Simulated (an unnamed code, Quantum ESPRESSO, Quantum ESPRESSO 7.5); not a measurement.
# The work function of Rh(111), 5 layers, level by level

Wanted: work functions and the surface dipole of Rh(111), 5 layers at several levels.

Method: plane-wave DFT, PBE, GBRV ultrasoft pseudopotentials (geometry and cross-check by the unnamed code with PAW datasets; geometry under PBE), in Quantum ESPRESSO 7.5.

**Measured values to reproduce.**

For Rh (clean (111) face), “Anisotropic work function of elemental crystals” (2019, arxiv:1902.07811) quotes earlier work: work function (clean (111) face) 5.46 eV.

Report form: the programs' logs are mostly left out.

### Step 1. The starting structure

The cell holds 5 atoms: 5 Rh. Its edges and angles: a = 2.687 Å, b = 2.687 Å, c = 24.776 Å, α = 90.0°, β = 90.0°, γ = 60.0°. It derives from Rh. Vacuum lies along c.

### Step 2. Relaxation with the unnamed code

A relaxation in the unnamed code fixes the structure of this slab for the runs on it.

Contents of input.yaml:

```yaml
crystal:
  lattice:
    - [2.6870057685, 0.0, 0.0]
    - [1.3435028843, 2.3270152556, 0.0]
    - [0.0, 0.0, 24.7757240917]
  atoms:
    - { symbol: Rh, position: [0.6666666667, 0.6666666667, 0.3228967182] }
    - { symbol: Rh, position: [0.0, 0.0, 0.4114483591] }
    - { symbol: Rh, position: [0.3333333333, 0.3333333333, 0.5] }
    - { symbol: Rh, position: [0.6666666667, 0.6666666667, 0.5885516409] }
    - { symbol: Rh, position: [0.0, 0.0, 0.6771032818] }
kpoints:
  mp_grid: { grid: [12, 12, 1] }
hamiltonian:
  xc: pbe
scf:
  occupations: { method: fermi_dirac, width: 0.1 }
  convergence: { dr2_threshold: 1.0e-08 }
efield:
  axis: 3
  dipole_correction: true
  ramp_position: 0.97
  ramp_width: 0.04
relax:
  f_tol: 0.01
  constraints: [{ sites: [2] }]
output:
  write_potential: true
  write_density: true
  volumetric_format: npy
```

Command:

```sh
> dft run input.yaml --threads 4 --pin off --max-ram 8192MiB --backend cpu --events-out ev --progress --plain --runs-dir out
```

Elapsed: 9.7 s, on 4 threads of Arm Neoverse V2, shared host; peak memory 0.5 GiB.

Relaxation path:

```
step  energy less that of the first step (eV)  largest force component (eV/Å)
   1                                   0.0000                          0.2238
   2                                  -0.0031                          0.0926
   3                                  -0.0043                          0.0029
```

Forces are held to the 6 operations that the run works with; a distortion that breaks them can't arise in this run.

The atoms that moved most (Å):

```csv
atom,dx,dy,dz,length
Rh2,0.000,0.000,-0.022,0.022
Rh4,0.000,0.000,0.022,0.022
Rh1,0.000,0.000,-0.013,0.013
Rh5,0.000,0.000,0.013,0.013
```

The relaxed structure:

```xyz
5
Lattice="2.6870 0.0000 0.0000 1.3435 2.3270 0.0000 0.0000 0.0000 24.7757" Properties=species:S:1:pos:R:3
Rh    2.6870    1.5513    7.9868
Rh    0.0000    0.0000   10.1719
Rh    1.3435    0.7757   12.3879
Rh    2.6870    1.5513   14.6038
Rh    0.0000    0.0000   16.7890
```

 Held were the atoms numbered 3; the forces quoted are those on the free ones.

Numbers from this step:

```
free energy                     : -32012.9648 eV
energy at zero smearing         : -32012.8371 eV
smearing term TS                : 0.2554 eV
Fermi energy                    : 7.071 eV
symmetry operations             : 6
work function of the upper face : 5.160 eV
work function of the lower face : 5.160 eV
dipole along the normal         : -1.43e-5 e·Å
```

### Step 3. SCF with pw.x

One self-consistent run gives the Fermi level and the density from which pp.x builds the potential.

Level of this step: plane-wave DFT, PBE, GBRV ultrasoft pseudopotentials (Quantum ESPRESSO 7.5).

Contents of scf.in:

```
&control
  prefix = 'scf'
  outdir = './out'
  pseudo_dir = './pseudo'
  calculation = 'scf'
  tprnfor = .true.
/
&system
  ibrav = 0
  nat = 5
  ntyp = 1
  ecutwfc = 40
  ecutrho = 200
  occupations = 'smearing'
  smearing = 'mv'
  degauss = 0.02
/
&electrons
  conv_thr = 1e-07
  mixing_beta = 0.4
  electron_maxstep = 120
  mixing_mode = 'local-TF'
/
ATOMIC_SPECIES
  Rh  102.9055  rh_pbe_v1.4.uspp.F.UPF
CELL_PARAMETERS angstrom
  2.68700576847903 -0.00000000002887 0.00000000000000
  1.34350288426451 2.32701525560373 0.00000000000000
  0.00000000000000 0.00000000000000 24.77572409170000
ATOMIC_POSITIONS crystal
  Rh  0.666666666667 0.666666666667 0.322361937684
  Rh  0.000000000000 -0.000000000000 0.410558521806
  Rh  0.333333333333 0.333333333333 0.500000000000
  Rh  0.666666666667 0.666666666667 0.589441464863
  Rh  0.000000000000 -0.000000000000 0.677638032810
K_POINTS automatic
  12 12 1 0 0 0
```

Command:

```sh
> OMP_NUM_THREADS=1 mpirun -n 4 pw.x -nk 4 -in scf.in > scf.out
```

Numbers from this step:

```
free energy  : -11644.9305 eV
Fermi energy : 6.620 eV
```

The run needed 14 iterations to bring the estimated error under 1e-07 Ry.

### Step 4. Electrostatic potential

plot_num = 11 writes the bare and Hartree potential. It leaves out exchange and correlation, which fade slowly, so it flattens close to the surface.

Contents of pot.in:

```
&inputpp
  prefix = 'scf'
  outdir = './out'
  filplot = 'pot.dat'
  plot_num = 11
/
```

Command:

```sh
> OMP_NUM_THREADS=1 mpirun -n 4 pp.x -in pot.in > pot.out
```

This step gave:

| Quantity | Value |
| --- | --- |
| work function of the upper face | 5.169 eV |
| slope of the potential above | 2.77e-4 eV/Å |
| upper vacuum line continued to the top atoms, over the Fermi level | 5.168 eV |
| work function of the lower face | 5.169 eV |
| slope of the potential below | -1.74e-4 eV/Å |
| lower vacuum line continued to the bottom atoms, over the Fermi level | 5.168 eV |

The potential energy, planar mean oscillates, so the rows of the table below give means over windows of 2.18 Å about each position, cut where the curve ends. Its maxima inside the range that stand out by 2 % of the span (Å: eV): 9.1: -0.675, 11.2: -0.654, 13.5: -0.655, 15.7: -0.676. Its minima: 8.0: -18.9, 10.2: -19.1, 12.4: -19.1, 14.6: -19.1, 16.7: -18.9.

Electrostatic potential energy of an electron; zero at the Fermi level. Potential energy, planar mean against z; means over each step:

z (Å), potential energy, planar mean (eV) and a bar from the least value:
```
     1.09        5.2 ##############################
     3.27        5.2 ##############################
     5.45        4.9 ##############################
     7.63       -8.7 ###
     9.81      -10.0 
    11.99       -9.9 
    14.17       -9.9 
    16.35       -9.8 
    18.53        3.1 ##########################
    20.71        5.2 ##############################
    22.89        5.2 ##############################
```

Electrostatic potential energy in the ca plane at fractional y = 0.667, with atoms of Rh within 0.2 Å of it. With pseudopotentials it is smooth inside the atoms' cores, unlike the true potential.

Ten even steps from '0' (-50 eV) to '9' (5 eV), each cell a mean:
```
99986323688878899878887422588878899999999999
99984100489989999988985100379989999999999999
99984000379999999999985000279999999999999999
99985101489888999888986200379888999999999999
99997434788777898777887534688877899999999999
99999878898655788655789877898655799999999999
99999888998545788645789888998645789999999999
99998767898656888656888767898655799999999999
```
Columns run along c (16.0 Å, from fractional 0.23 to 0.88 of the cell; values clipped at the 3rd and 97th percentile), rows up along a (2.7 Å). Atoms in or near the plane, at fractional coordinates: Rh at (0.32, 0.67), Rh at (0.59, 0.67).

The vacuum is flat to 0.3 meV/Å, so its level is well defined. Inside the slab the curve depends on the local part of the pseudopotentials; only the vacuum level has a meaning of its own.

### Step 5. Macroscopic average

A running mean over one period damps the atomic wiggles and leaves the mean of this pseudopotential's potential.

Contents of avg.in:

```
1
pot.dat
1.0
452
3
4.1459287696
```

Command:

```sh
> OMP_NUM_THREADS=1 average.x < avg.in > avg.out
```

Read from the output:

```
average.x's running mean inside the slab, on the run's own zero                  : -3.222 eV
mean potential by an exact Fourier window inside the slab, on the run's own zero : -3.222 eV
```

The potential energy (planar mean) oscillates, so the rows of the table below give means over windows of 2.19 Å about each position, cut where the curve ends. Its maxima inside the range that stand out by 2 % of the span (Å: eV): 9.1: -0.696, 11.3: -0.611, 13.5: -0.611, 15.7: -0.696. Its minima: 8.0: -18.9, 10.1: -19.1, 12.4: -19.1, 14.6: -19.2, 16.8: -18.9.

Electrostatic potential energy of an electron; zero at the Fermi level; window 2.1939 Å. The potential energy by z; means over each step:

| z (Å) | planar mean (eV) | running mean (eV) |
| --- | --- | --- |
| 1.09 | 5.17 | 5.17 |
| 3.29 | 5.17 | 5.17 |
| 5.48 | 4.92 | 4.36 |
| 7.67 | -8.79 | -7.10 |
| 9.86 | -9.98 | -9.92 |
| 12.05 | -9.89 | -9.83 |
| 14.24 | -9.92 | -9.87 |
| 16.43 | -9.73 | -9.32 |
| 18.62 | 3.55 | 1.87 |
| 20.81 | 5.16 | 5.15 |
| 23.00 | 5.17 | 5.17 |

Where the running mean is not flat inside, average.x's window, rounded to the grid, doesn't match the spacings there.

### Step 6. Density by pp.x

plot_num = 0 writes the valence density.

Contents of rho.in:

```
&inputpp
  prefix = 'scf'
  outdir = './out'
  filplot = 'rho.dat'
  plot_num = 0
/
```

Command:

```sh
> OMP_NUM_THREADS=1 mpirun -n 4 pp.x -in rho.in > rho.out
```

Numbers from this step:

* electrons by integration: 75.00 e

Mean over planes. The valence density, planar mean by z:

| z (Å) | valence density, planar mean (e/Å³) |
| --- | --- |
| 4.0 | 6.3e-5 |
| 4.5 | 2.4e-4 |
| 5.0 | 8.9e-4 |
| 5.5 | 0.00329 |
| 6.0 | 0.0125 |
| 6.5 | 0.0482 |
| 7.0 | 0.204 |
| 7.5 | 1.20 |
| 8.0 | 1.85 |
| 8.5 | 1.12 |
| 9.0 | 0.343 |
| 9.5 | 0.665 |
| 10.0 | 1.91 |
| 10.5 | 1.71 |
| 11.0 | 0.432 |
| 11.5 | 0.384 |
| 12.0 | 1.55 |
| 12.5 | 1.90 |
| 13.0 | 0.812 |
| 13.5 | 0.316 |
| 14.0 | 0.825 |
| 14.5 | 1.89 |
| 15.0 | 1.52 |
| 15.5 | 0.383 |
| 16.0 | 0.493 |
| 16.5 | 1.82 |
| 17.0 | 1.89 |
| 17.5 | 0.548 |
| 18.0 | 0.104 |
| 18.5 | 0.0262 |
| 19.0 | 0.00689 |
| 19.5 | 0.00181 |
| 20.0 | 4.9e-4 |
| 20.5 | 1.3e-4 |

Valence density in the ca plane at fractional y = 0.667, with atoms of Rh within 0.2 Å of it. It is the smooth field of the valence electrons, not physical close to the nuclei.

Ten steps, logarithmic in the rise over the least value, from '0' (0.0 e/Å³) to '9' (7.3 e/Å³), each cell a mean:
```
00125788543444333444335788643444321000000000
00137999743333322333346999853333221000000000
00137939843333222333346969853333211000000000
00136999743333323333335999743333321000000000
00124787533454333454434687543444321000000000
00123444334565434566433444334566421000000000
00112343334676434576433343334576431000000000
00123454434565434565433455434566421000000000
```
Columns run along c (16.0 Å, from fractional 0.23 to 0.88 of the cell), rows up along a (2.7 Å). Atoms in or near the plane, at fractional coordinates: Rh at (0.32, 0.67), Rh at (0.59, 0.67).

The density integrates to 75.000 electrons, as the 75 of the input ask.

### Step 7. Projected density of states

Projections on atomic orbitals tell which layers and orbitals hold the states near the zero of energy.

Contents of pdos.in:

```
&projwfc
  prefix = 'scf'
  outdir = './out'
  filpdos = 'pdos'
  Emin = -1.38
  Emax = 10.62
  DeltaE = 0.1
  ngauss = 0
  degauss = 0.01
/
```

Command:

```sh
> OMP_NUM_THREADS=1 mpirun -n 4 projwfc.x -in pdos.in > pdos.out
```

Numbers from this step:

```
spilling of the projection : 9.00e-4
```

Projected DOS an atom over height of the atomic layer and energy from the Fermi level. Columns are the atomic layers from the bottom up.

Ten even steps from '0' (0.00 states/eV) to '9' (2.46 states/eV), each cell a mean:
```
21112
56765
77577
75557
75357
84748
54545
85458
96769
78887
46664
55655
44444
56465
68586
27872
14541
01110
00000
00000
00000
00000
```
Columns: height of the atomic layer (Å) from 7.99 to 16.8; rows upwards: energy from the Fermi level (eV) from -8.00 to 1.20.

The atomic orbitals miss 0.1 % of the occupied states; for empty states the projections can miss much more.

### Step 8. Ground state: open boundaries by the effective screening medium

The effective screening medium with bc1 puts vacuum on both sides and removes the images along the normal. The slab must sit about z = 0, symmetry is kept, and the .esm1 file holds the planar potential.

esm.in, as its differences from the input of step 3:

```diff
@@ -1,3 +1,3 @@
 &control
-  prefix = 'scf'
+  prefix = 'esm'
   outdir = './out'
@@ -16,2 +16,4 @@
   degauss = 0.02
+  assume_isolated = 'esm'
+  esm_bc = 'bc1'
 /
@@ -30,7 +32,7 @@
 ATOMIC_POSITIONS crystal
-  Rh  0.666666666667 0.666666666667 0.322361937684
-  Rh  0.000000000000 -0.000000000000 0.410558521806
-  Rh  0.333333333333 0.333333333333 0.500000000000
-  Rh  0.666666666667 0.666666666667 0.589441464863
-  Rh  0.000000000000 -0.000000000000 0.677638032810
+  Rh  0.666666666667 0.666666666667 -0.177638047563
+  Rh  0.000000000000 -0.000000000000 -0.089441463441
+  Rh  0.333333333333 0.333333333333 0.000000014753
+  Rh  0.666666666667 0.666666666667 0.089441479616
+  Rh  0.000000000000 -0.000000000000 0.177638047563
 K_POINTS automatic
```

Command:

```sh
> OMP_NUM_THREADS=1 mpirun -n 4 pw.x -nk 4 -in esm.in > esm.out
```

Numbers from this step:

| Property | Result |
| --- | --- |
| free energy | -11644.9306 eV |
| Fermi energy | -5.171 eV |
| vacuum line at the lower end of the cell, over the Fermi level | 5.171 eV |
| vacuum line at the upper end of the cell, over the Fermi level | 5.171 eV |

The potential energy, planar mean oscillates, so the rows of the table below give means over windows of 2.18 Å about each position, cut where the curve ends. Its maxima inside the range that stand out by 2 % of the span (Å: eV): -3.3: -0.675, -1.1: -0.656, 1.1: -0.656, 3.3: -0.675. Its minima: -4.4: -18.9, -2.2: -19.1, 0.0: -19.2, 2.2: -19.1, 4.4: -18.9.

Electrostatic potential energy of an electron; zero at the Fermi level. Potential energy, planar mean against z; means over each step:

```
 z (Å)  potential energy, planar mean (eV)
-11.30                                5.17
 -9.12                                5.17
 -6.94                                4.94
 -4.76                               -8.69
 -2.58                               -9.97
 -0.40                               -9.88
  1.78                               -9.89
  3.96                               -9.76
  6.14                                3.13
  8.32                                5.16
 10.50                                5.17
```

The vacuum levels are read from the outermost 0.7 Å of the cell on either side.

The run needed 19 iterations to bring the estimated error under 1e-07 Ry; the largest force on any atom, held or free, is 0.01 eV/Å.

The upper level is 5.171 eV against 5.169 eV from the periodic run.

### Step 9. Self-consistent run: rev-vdW-DF2, GBRV ultrasoft

The geometry stays; functional or pseudopotentials change.

Level of this step: plane-wave DFT, rev-vdW-DF2, GBRV ultrasoft pseudopotentials made under PBE (Quantum ESPRESSO 7.5). input_dft overrides the functional of the files.

Contents of gbrv-vdw-df2-b86r.in:

```
&control
  prefix = 'gbrv-vdw-df2-b86r'
  outdir = './out'
  pseudo_dir = './pseudo'
  calculation = 'scf'
  tprnfor = .true.
/
&system
  ibrav = 0
  nat = 5
  ntyp = 1
  ecutwfc = 40
  ecutrho = 200
  input_dft = 'vdw-df2-b86r'
  occupations = 'smearing'
  smearing = 'mv'
  degauss = 0.02
/
&electrons
  conv_thr = 1e-07
  mixing_beta = 0.4
  electron_maxstep = 120
  mixing_mode = 'local-TF'
/
ATOMIC_SPECIES
  Rh  102.9055  rh_pbe_v1.4.uspp.F.UPF
CELL_PARAMETERS angstrom
  2.68700576847903 -0.00000000002887 0.00000000000000
  1.34350288426451 2.32701525560373 0.00000000000000
  0.00000000000000 0.00000000000000 24.77572409170000
ATOMIC_POSITIONS crystal
  Rh  0.666666666667 0.666666666667 0.322361937684
  Rh  0.000000000000 -0.000000000000 0.410558521806
  Rh  0.333333333333 0.333333333333 0.500000000000
  Rh  0.666666666667 0.666666666667 0.589441464863
  Rh  0.000000000000 -0.000000000000 0.677638032810
K_POINTS automatic
  12 12 1 0 0 0
```

Command:

```sh
> OMP_NUM_THREADS=1 mpirun -n 4 pw.x -nk 4 -in gbrv-vdw-df2-b86r.in > gbrv-vdw-df2-b86r.out
```

This step gave:

| Quantity | Value |
| --- | --- |
| free energy | -11648.9199 eV |
| Fermi energy | 6.424 eV |

### Step 10. SCF with pw.x: PBE, PseudoDojo norm-conserving

Level of this step: plane-wave DFT, PBE, PseudoDojo norm-conserving pseudopotentials (Quantum ESPRESSO 7.5).

dojo-pbe.in, as its differences from the input of step 9:

```diff
@@ -1,3 +1,3 @@
 &control
-  prefix = 'gbrv-vdw-df2-b86r'
+  prefix = 'dojo-pbe'
   outdir = './out'
@@ -11,5 +11,4 @@
   ntyp = 1
-  ecutwfc = 40
-  ecutrho = 200
-  input_dft = 'vdw-df2-b86r'
+  ecutwfc = 80
+  ecutrho = 320
   occupations = 'smearing'
@@ -25,3 +24,3 @@
 ATOMIC_SPECIES
-  Rh  102.9055  rh_pbe_v1.4.uspp.F.UPF
+  Rh  102.9055  Rh.dojo-sr-pbe-0.4.1-standard.upf
 CELL_PARAMETERS angstrom
```

Command:

```sh
> OMP_NUM_THREADS=1 mpirun -n 4 pw.x -nk 4 -in dojo-pbe.in > dojo-pbe.out
```

This step gave:

* free energy: -15956.3220 eV
* Fermi energy: 7.188 eV

[end of part 1 of 2]

[Logs are printed without paths, hosts, clocks, repeated set-up lines and the standing remarks that a program may print on its own settings, such as how far it seeks lower states.]

[Hosts, paths, dates, database ids (printed as entryN), source tags and the programs' standing remarks are cut or masked in the printed files.]

[Maps of the electrostatic potential energy from the unnamed code leave out the sawtooth potential of an applied field or a dipole correction, so their vacuum need not be flat; planar profiles and work functions include it.]
